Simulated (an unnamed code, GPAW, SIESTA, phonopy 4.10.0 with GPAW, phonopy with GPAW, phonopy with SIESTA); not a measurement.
# GaAs (F-43m): zone-centre modes from displaced atoms

Aim: the zone-centre modes of GaAs (F-43m) from the forces on displaced atoms, in more than one program.

Main program and level: GPAW 26.7.0; DFT LDA, scalar-relativistic, plane waves, GPAW PAW setups (first level).

### Step 1. The structure

It takes space group F-43m (No. 216, cubic). Conventional cell: a = 5.654 Å, b = 5.654 Å, c = 5.654 Å, α = 90.00°, β = 90.00°, γ = 90.00°. Nearest to Ga lie 4 As at 2.45 Å. As has 4 Ga at 2.45 Å nearest. Farther neighbours are not listed.

### Step 2. A probe with smearing

A cheap run with smearing and empty bands tells whether the crystal has a gap, which sets the smearing width and the k meshes later on.

This step: DFT LDA, scalar-relativistic, plane waves, PAW (unnamed code).

input.yaml

```yaml
crystal:
  lattice:
    - [0.0, 2.82685, 2.82685]
    - [2.82685, 0.0, 2.82685]
    - [2.82685, 2.82685, 0.0]
  atoms:
    - { symbol: Ga, position: [0.0, 0.0, 0.0] }
    - { symbol: As, position: [0.25, 0.25, 0.25] }
kpoints:
  mp_grid: { grid: [6, 6, 6] }
hamiltonian:
  xc: lda
scf:
  occupations: { method: gaussian, width: 0.1 }
output:
  forces: true
  stress: true
  eigenvalues: true
```

Started as:

```console
$ dft run input.yaml --threads 4 --pin off --max-ram 9216MiB --backend cpu --events-out ev --progress --plain --runs-dir out
```

Numbers of over 12 decimals in the logs are rounded to 6 here.

The log of the run:

```text
Engine: dft, x86_64-unknown-linux-gnu
Pseudopotentials: kind: paw
Pseudopotential: Ga, paw, valence charge 13, recommended cutoff 420 eV (normal), Ga.paw
Pseudopotential: As, paw, valence charge 15, recommended cutoff 420 eV (normal), As.paw
Functional definition: SPW92
  exchange = slater_x
  correlation = pw_c
Crystal: 2 atoms, lattice volume = 45.179 Å³
Basis set: ecut = 420 eV, 893 PW (Γ)
Bands: 18, of which v1, the nominal top of the filled ones, is band 14 counted from 1 (13 counted from 0)
Symmetry: 24 space group operations
Space group: F-43m (ITA 216), of the structure as read, at distance tolerance 3.6e-5 Å
k-points: 16 of 216 (time reversal used)
Non-local potential: Ga, projectors of the file, l = 0: 2, l = 1: 2, l = 2: 3, l = 3: 1
Non-local potential: As, projectors of the file, l = 0: 2, l = 1: 2, l = 2: 3, l = 3: 1
[...]
E_ewald      = -2698.727786
  E_core_change = 3.803710  (= ΣΔE_core)
  E_smearing   = -0.000125  (= −TS)
  E_closure    = 0.000000  (closes the sum)
  Σ components = -8481.262608   (vs F -8481.262608, Δ=0.00e0)
--- Forces (eV/Å), atoms counted from 1 ---
  atom   1  Ga     0.00000000     0.00000000     0.00000000
  atom   2  As    -0.00000000     0.00000000     0.00000000
  max |Σ_I F_I| component: 2.38e-16 eV/Å
--- Stress (GPa, compression-positive) ---
       -1.918356      -0.000000       0.000000
        0.000000      -1.918356       0.000000
       -0.000000       0.000000      -1.918356
  P = ⅓ Tr σ = -1.9184 GPa (-19.184 kbar)
--- Band table (eV; the first three rows and the last of 16) ---
  k-point 0: bands = [... 10 lower, -4.9044, 7.8797, 7.8797, 7.8797, 8.1597, 11.5588, 11.5588, 11.5588]
  k-point 1: bands = [... 10 lower, -4.5851, 5.0947, 7.4968, 7.4968, 9.3597, 12.1060, 12.1060, 12.4479]
  k-point 2: bands = [... 10 lower, -3.7606, 2.4399, 6.9495, 6.9495, 8.9393, 12.5264, 12.5265, 14.9652]
  k-point 15: bands = [... 10 lower, -2.3681, 1.1352, 4.5136, 4.6546, 11.0504, 11.2398, 14.8856, 15.1926]
[key lines of the parts left out:]
SCF converged after 6 iterations
Free energy (F): -8481.262608 eV
Fermi energy:    8.036150 eV
```

Run time: 6.3 s. Hardware: 4 threads of Intel Xeon Platinum 8488C (Sapphire Rapids), shared host; peak memory 0.43 GiB; 2.5 s of CPU time.

Numbers from this step:

```yaml
pressure: -1.918 GPa
volume_per_atom: 22.59 Å³
gap_on_the_k_mesh: 0.2800 eV
```

A gap of 0.28 eV on this mesh is too small to trust, so smearing is kept; the start stands at -1.9 GPa.

### Step 3. The level's own cell, GPAW LDA

A level has its own equilibrium cell, which is sought here; levels that aren't relaxed below take the first one's cell. Plane waves don't move with the atoms and converge with the cutoff; the PAW setups add fixed atomic parts.

This step: DFT LDA, scalar-relativistic, plane waves, GPAW PAW setups (GPAW 26.7.0).

relax.py

```python
import os
import numpy as np
from ase.io import read, write
from gpaw import GPAW, PW, FermiDirac
from ase.constraints import FixSymmetry
from ase.optimize import BFGS
from ase.filters import FrechetCellFilter

def calculator(label):
    return GPAW(mode=PW(650), xc='LDA', kpts={'size': (10, 10, 10), 'gamma': True}, occupations=FermiDirac(0.01),
                convergence={'forces': 1e-4, 'density': 1e-7}, maxiter=200, txt=label + '.txt')

atoms = read('POSCAR')
atoms.set_constraint(FixSymmetry(atoms, symprec=1e-3))
atoms.calc = calculator('relax')
opt = BFGS(FrechetCellFilter(atoms), trajectory='relax.traj')
if not opt.run(fmax=0.002, steps=80):
    raise RuntimeError('relaxation not converged')
print('cell', atoms.cell.cellpar().round(4), 'volume per atom', round(atoms.get_volume() / len(atoms), 4))
```

POSCAR

```
Ga As
 1.0000000000000000
     0.0000000000000000    2.8268499999999999    2.8268499999999999
     2.8268499999999999    0.0000000000000000    2.8268499999999999
     2.8268499999999999    2.8268499999999999    0.0000000000000000
 Ga  As 
   1   1
Direct
  0.0000000000000000  0.0000000000000000 -0.0000000000000000
  0.2500000000000000  0.2500000000000000  0.2499999999999999
```

Started as:

```console
$ mpirun -n 4 gpaw python relax.py
```

The log of the run:

```text
[clock times left out]
Step          Energy          fmax
BFGS:    0       -9.614368        0.120129
BFGS:    1       -9.614914        0.093598
BFGS:    2       -9.615736        0.001519
cell [ 3.9823  3.9823  3.9823 60.     60.     60.    ] volume per atom 22.3278
cell [ 3.9823  3.9823  3.9823 60.     60.     60.    ] volume per atom 22.3278
cell [ 3.9823  3.9823  3.9823 60.     60.     60.    ] volume per atom 22.3278
cell [ 3.9823  3.9823  3.9823 60.     60.     60.    ] volume per atom 22.3278
```

The steps of the relaxation:

```csv
step,energy less that of the first step (eV),volume (Å³)
1,0.0000,45.18
2,-0.0005,45.06
3,-0.0014,44.66
```

```
conventional cell, symmetrised  before  after  change
                         a (Å)   5.654  5.632  -0.4 %
                         b (Å)   5.654  5.632  -0.4 %
                         c (Å)   5.654  5.632  -0.4 %
              volume (Å³/atom)   22.59  22.33  -1.2 %
```

Final coordinates:

```cif
data_structure
_symmetry_space_group_name_H-M 'P 1'
_symmetry_Int_Tables_number 1
_cell_length_a 3.9823
_cell_length_b 3.9823
_cell_length_c 3.9823
_cell_angle_alpha 60.000
_cell_angle_beta 60.000
_cell_angle_gamma 60.000
_cell_volume 44.66
loop_
_atom_site_label
_atom_site_type_symbol
_atom_site_fract_x
_atom_site_fract_y
_atom_site_fract_z
_atom_site_occupancy
Ga1 Ga 0.00000 0.00000 0.00000 1
As2 As 0.25000 0.25000 0.25000 1
```

Numbers from this step:

- volume per atom: 22.33 Å³

The cutoff is raised for this step, since the stress converges more slowly than the forces and a low one would shrink the cell.

### Step 4. Forces on displaced atoms, GPAW LDA (own cell)

At the zone centre all cells move alike, so single atoms of the unit cell are moved, by 0.02 Å along the few directions that symmetry leaves unlike.

forces.py

```python
import os
import numpy as np
from ase.io import read, write
from gpaw import GPAW, PW, FermiDirac
from glob import glob
from ase.parallel import parprint, world

def calculator(label):
    return GPAW(mode=PW(600), xc='LDA', kpts={'size': (10, 10, 10), 'gamma': True}, occupations=FermiDirac(0.01),
                convergence={'forces': 1e-4, 'density': 1e-7}, maxiter=200, txt=label + '.txt')

forces = []
for name in sorted(glob('POSCAR-*')):
    atoms = read(name, format='vasp')
    atoms.calc = calculator(name.replace('POSCAR', 'disp'))
    forces.append(atoms.get_forces())
    parprint(name, 'energy', round(atoms.get_potential_energy(), 6), 'eV  largest force', round(float(abs(forces[-1]).max()), 5), 'eV/A', flush=True)
if world.rank == 0:
    np.save('forces.npy', np.array(forces))
```

POSCAR

```
Ga As
 1.0000000000000000
     0.0000000000000000    2.8158882999999988    2.8158882999999997
     2.8158883000000001    0.0000000000000000    2.8158882999999997
     2.8158883000000001    2.8158882999999992    0.0000000000000000
 Ga  As 
   1   1
Direct
  0.0000000000000000  0.0000000000000000  0.0000000000000000
  0.2500000000000000  0.2500000000000000  0.2500000000000000
```

displace.py

```python
import phonopy
from phonopy.interface.calculator import read_crystal_structure, write_supercells_with_displacements

cell, info = read_crystal_structure('POSCAR', interface_mode='vasp')
ph = phonopy.Phonopy(cell, supercell_matrix=[1, 1, 1], primitive_matrix='P')
ph.generate_displacements(distance=0.02)
write_supercells_with_displacements('vasp', ph.supercell, ph.supercells_with_displacements)
ph.save('phonopy_disp.yaml')
print(len(ph.supercells_with_displacements), 'displaced supercells of', len(ph.supercell), 'atoms')
```

Started as:

```console
$ python displace.py
$ mpirun -n 4 gpaw python forces.py
```

The log of the run:

```text
POSCAR-001 energy -9.613497 eV  largest force 0.14134 eV/A
POSCAR-002 energy -9.613497 eV  largest force 0.14134 eV/A
```

Numbers from this step:

- net force left over, by displaced cell: 0, 0 eV/Å

The largest force component is 0.14 eV/Å.

### Step 5. From forces to phonons, GPAW LDA (own cell)

Forces over shifts give the constants, symmetry fills in the rest, and the drift of the forces is removed so that the acoustic modes vanish at Γ.

phonons.py

```python
import numpy as np
import phonopy

ph = phonopy.load('phonopy_disp.yaml', produce_fc=False, is_nac=False)
f = np.load('forces.npy')
ph.forces = f - f.mean(axis=1, keepdims=True)
ph.produce_force_constants()
ph.symmetrize_force_constants()
ph.run_qpoints([[0, 0, 0]])
print('THz', np.round(ph.qpoints.frequencies[0], 3))
ph.set_irreps([0, 0, 0], degeneracy_tolerance=0.05)
ph.show_irreps()
```

Started as:

```console
$ python phonons.py
```

The log of the run:

```text
THz [0.    0.    0.    8.224 8.224 8.224]

-------------------------------
  Irreducible representations
-------------------------------
q-point: [0. 0. 0.]
Point group: -43m
Point group at q-point: -43m

Original rotation matrices:

     1         2         3         4         5         6
 --------  --------  --------  --------  --------  --------
  1  0  0   0  1  0   0  0  1  -1 -1 -1  -1 -1 -1   1  0  0
  0  1  0   0  0  1  -1 -1 -1   1  0  0   0  0  1  -1 -1 -1
  0  0  1  -1 -1 -1   1  0  0   0  1  0   0  1  0   0  0  1

     7         8         9        10        11        12
 --------  --------  --------  --------  --------  --------
  0  1  0   0  0  1  -1 -1 -1   1  0  0   0  1  0   0  0  1
  1  0  0   0  1  0   1  0  0   0  1  0   0  0  1  -1 -1 -1
 -1 -1 -1   1  0  0   0  0  1  -1 -1 -1   1  0  0   0  1  0

    13        14        15        16        17        18
 --------  --------  --------  --------  --------  --------
  1  0  0   0  1  0   0  0  1  -1 -1 -1   0  1  0   0  0  1
 -1 -1 -1   1  0  0   0  1  0   0  0  1  -1 -1 -1   1  0  0
  0  1  0   0  0  1  -1 -1 -1   1  0  0   0  0  1  -1 -1 -1

    19        20        21        22        23        24
 --------  --------  --------  --------  --------  --------
 -1 -1 -1   1  0  0   0  0  1  -1 -1 -1   1  0  0   0  1  0
  0  1  0   0  0  1   1  0  0   0  1  0   0  0  1  -1 -1 -1
  1  0  0   0  1  0   0  1  0   0  0  1  -1 -1 -1   1  0  0

Transformation matrix:

 0.000  0.500  0.500
-0.500 -0.500  0.000
 0.500  0.000  0.500

Rotation matrices after transformation matrix:

     E        S4        C2        S4        C2        sgd
 --------  --------  --------  --------  --------  --------
  1  0  0   0  1  0  -1  0  0   0 -1  0   1  0  0   0  1  0
  0  1  0  -1  0  0   0 -1  0   1  0  0   0 -1  0   1  0  0
  0  0  1   0  0 -1   0  0  1   0  0 -1   0  0 -1   0  0  1

    C2        sgd       C3        sgd       C3        S4
 --------  --------  --------  --------  --------  --------
 -1  0  0   0 -1  0   0  0  1   0  0 -1   0  0  1   0  0 -1
  0  1  0  -1  0  0   1  0  0   0  1  0  -1  0  0   0 -1  0
  0  0 -1   0  0  1   0  1  0  -1  0  0   0 -1  0   1  0  0

    C3        sgd       C3        S4        C3        S4
 --------  --------  --------  --------  --------  --------
  0  0 -1   0  0  1   0  0 -1   0  0  1   0  1  0  -1  0  0
  1  0  0   0  1  0  -1  0  0   0 -1  0   0  0  1   0  0 -1
  0 -1  0   1  0  0   0  1  0  -1  0  0   1  0  0   0  1  0

    C3        sgd       C3        sgd       C3        S4
 --------  --------  --------  --------  --------  --------
  0 -1  0   1  0  0   0 -1  0   1  0  0   0  1  0  -1  0  0
  0  0  1   0  0 -1   0  0 -1   0  0  1   0  0 -1   0  0  1
 -1  0  0   0 -1  0   1  0  0   0  1  0  -1  0  0   0 -1  0

Character table:

  1 (  -0.000): T2
    ( 3,   0.0) ( 1, 180.0) ( 1, 180.0) ( 1, 180.0) ( 1, 180.0) ( 1,   0.0)
    ( 1, 180.0) ( 1,   0.0) ( 0,   0.0) ( 1,   0.0) ( 0,   0.0) ( 1, 180.0)
    ( 0,   0.0) ( 1,   0.0) ( 0,   0.0) ( 1, 180.0) ( 0,   0.0) ( 1, 180.0)
    ( 0,   0.0) ( 1,   0.0) ( 0,   0.0) ( 1,   0.0) ( 0,   0.0) ( 1, 180.0)

  4 (   8.224): T2
    ( 3,   0.0) ( 1, 180.0) ( 1, 180.0) ( 1, 180.0) ( 1, 180.0) ( 1,   0.0)
    ( 1, 180.0) ( 1,   0.0) ( 0,   0.0) ( 1,   0.0) ( 0,   0.0) ( 1, 180.0)
    ( 0,   0.0) ( 1,   0.0) ( 0,   0.0) ( 1, 180.0) ( 0,   0.0) ( 1, 180.0)
    ( 0,   0.0) ( 1,   0.0) ( 0,   0.0) ( 1,   0.0) ( 0,   0.0) ( 1, 180.0)
```

Numbers from this step:

* highest optical zone-centre mode (no LO-TO term): 274.3 cm⁻¹
* lowest optical zone-centre mode: 274.3 cm⁻¹

No LO-TO term; unit eigenvectors of the mass-weighted matrix. The modes at Γ (shares of kinetic energy by element, %):

```csv
mode,frequency (cm⁻¹),symmetry,Ga %,As %
1,0.0,T2,48,52
2,0.0,T2,48,52
3,0.0,T2,48,52
4,274.3,T2,52,48
5,274.3,T2,52,48
6,274.3,T2,52,48
```

Displacements in mode 4 (274.3 cm⁻¹), the largest set to 1:
```
Ga1  0.00  0.00  1.00
As2  0.00  0.00 -0.93
```

The lowest optical mode at Γ lies at 274 cm⁻¹.

### Step 6. Relaxing the cell, SIESTA LDA DZP

A level has its own equilibrium cell, which is sought here; levels that aren't relaxed below take the first one's cell. Strictly confined atomic orbitals (DZP) keep the basis small; forces then carry an error of the basis and a ripple from the real-space grid.

This step: DFT LDA, numerical atomic orbitals (DZP), PseudoDojo norm-conserving pseudopotentials converted to PSML (SIESTA 5.4.2).

relax.py

```python
import os
import numpy as np
from ase.io import read, write
from ase.units import Rydberg
from ase.calculators.siesta import Siesta
from ase.calculators.siesta.parameters import Species
from ase.constraints import FixSymmetry
from ase.optimize import BFGS
from ase.filters import FrechetCellFilter

def calculator(label):
    return Siesta(label='siesta', directory=label, command='mpirun -n 4 siesta < PREFIX.fdf > PREFIX.out', xc='PW92', basis_set='DZP',
                  energy_shift=0.005 * Rydberg, mesh_cutoff=800 * Rydberg, spin='non-polarized', pseudo_path=os.path.abspath('pseudo'), symlink_pseudos=True,
                  species=[Species(symbol=e, basis_set='DZP', pseudopotential=e + '.psml') for e in ['Ga', 'As']],
                  fdf_arguments={'kgrid.MonkhorstPack': ['10 0 0 0.0', '0 10 0 0.0', '0 0 10 0.0'], 'SCF.DM.Tolerance': 1e-6, 'MaxSCFIterations': 200, 'SCF.MustConverge': True,
                                 'ElectronicTemperature': '0.01 eV', 'SCF.Mixer.Weight': 0.2, 'SCF.Mixer.History': 8, 'Diag.ParallelOverK': True,
                                 'Grid.CellSampling': ['0.5 0.5 0.0', '0.5 0.0 0.5', '0.0 0.5 0.5']})

atoms = read('POSCAR')
atoms.set_constraint(FixSymmetry(atoms, symprec=1e-3))
atoms.calc = calculator('relax')
opt = BFGS(FrechetCellFilter(atoms), trajectory='relax.traj')
if not opt.run(fmax=0.002, steps=80):
    raise RuntimeError('relaxation not converged')
print('cell', atoms.cell.cellpar().round(4), 'volume per atom', round(atoms.get_volume() / len(atoms), 4))
```

POSCAR is that of step 4.

Started as:

```console
$ python relax.py
```

The log of the run:

```text
[clock times left out]
Step          Energy          fmax
BFGS:    0    -4961.049486        0.022481
BFGS:    1    -4961.049505        0.017569
BFGS:    2    -4961.049534        0.000300
cell [ 3.9852  3.9852  3.9852 60.     60.     60.    ] volume per atom 22.3771
```

No atom moved by 0.005 Å in the relaxation.

Numbers from this step:

```
volume per atom : 22.38 Å³
```

Its volume is 0.2 % above that of the first level.

### Step 7. Forces on displaced atoms, SIESTA LDA DZP (own cell)

forces.py

```python
import os
import numpy as np
from ase.io import read, write
from ase.units import Rydberg
from ase.calculators.siesta import Siesta
from ase.calculators.siesta.parameters import Species
from glob import glob

def calculator(label):
    return Siesta(label='siesta', directory=label, command='mpirun -n 4 siesta < PREFIX.fdf > PREFIX.out', xc='PW92', basis_set='DZP',
                  energy_shift=0.005 * Rydberg, mesh_cutoff=800 * Rydberg, spin='non-polarized', pseudo_path=os.path.abspath('pseudo'), symlink_pseudos=True,
                  species=[Species(symbol=e, basis_set='DZP', pseudopotential=e + '.psml') for e in ['Ga', 'As']],
                  fdf_arguments={'kgrid.MonkhorstPack': ['10 0 0 0.0', '0 10 0 0.0', '0 0 10 0.0'], 'SCF.DM.Tolerance': 1e-6, 'MaxSCFIterations': 200, 'SCF.MustConverge': True,
                                 'ElectronicTemperature': '0.01 eV', 'SCF.Mixer.Weight': 0.2, 'SCF.Mixer.History': 8, 'Diag.ParallelOverK': True,
                                 'Grid.CellSampling': ['0.5 0.5 0.0', '0.5 0.0 0.5', '0.0 0.5 0.5']})

forces = []
for name in sorted(glob('POSCAR-*')):
    atoms = read(name, format='vasp')
    atoms.calc = calculator(name.replace('POSCAR', 'disp'))
    forces.append(atoms.get_forces())
    print(name, 'energy', round(atoms.get_potential_energy(), 6), 'eV  largest force', round(float(abs(forces[-1]).max()), 5), 'eV/A', flush=True)
np.save('forces.npy', np.array(forces))
```

POSCAR

```
Ga As
 1.0000000000000000
     0.0000000000000000    2.8179585999999972    2.8179585999999994
     2.8179585999999994    0.0000000000000000    2.8179585999999990
     2.8179585999999994    2.8179585999999972    0.0000000000000000
 Ga  As 
   1   1
Direct
  0.0000000000000000  0.0000000000000000  0.0000000000000000
  0.2500000000000000  0.2499999999999999  0.2500000000000001
```

displace.py is that of step 4.

Started as:

```console
$ python displace.py
$ python forces.py
```

The log of the run:

```text
POSCAR-001 energy -4961.047538 eV  largest force 0.14096 eV/A
POSCAR-002 energy -4961.047531 eV  largest force 0.14097 eV/A
```

Numbers from this step:

```
net force left over, by displaced cell : 2.40e-4, 1.20e-4 eV/Å
```

The largest force component is 0.14 eV/Å.

(Continued in part 2 of 2.)

[Host names and launcher messages were left out of these logs when they were recorded.]

[Logs are printed without paths, hosts, clocks, repeated set-up lines and the standing remarks that a program may print on its own settings, such as how far it seeks lower states.]

[Hosts, paths, dates, database ids (printed as entryN), source tags and the programs' standing remarks are cut or masked in the printed files.]
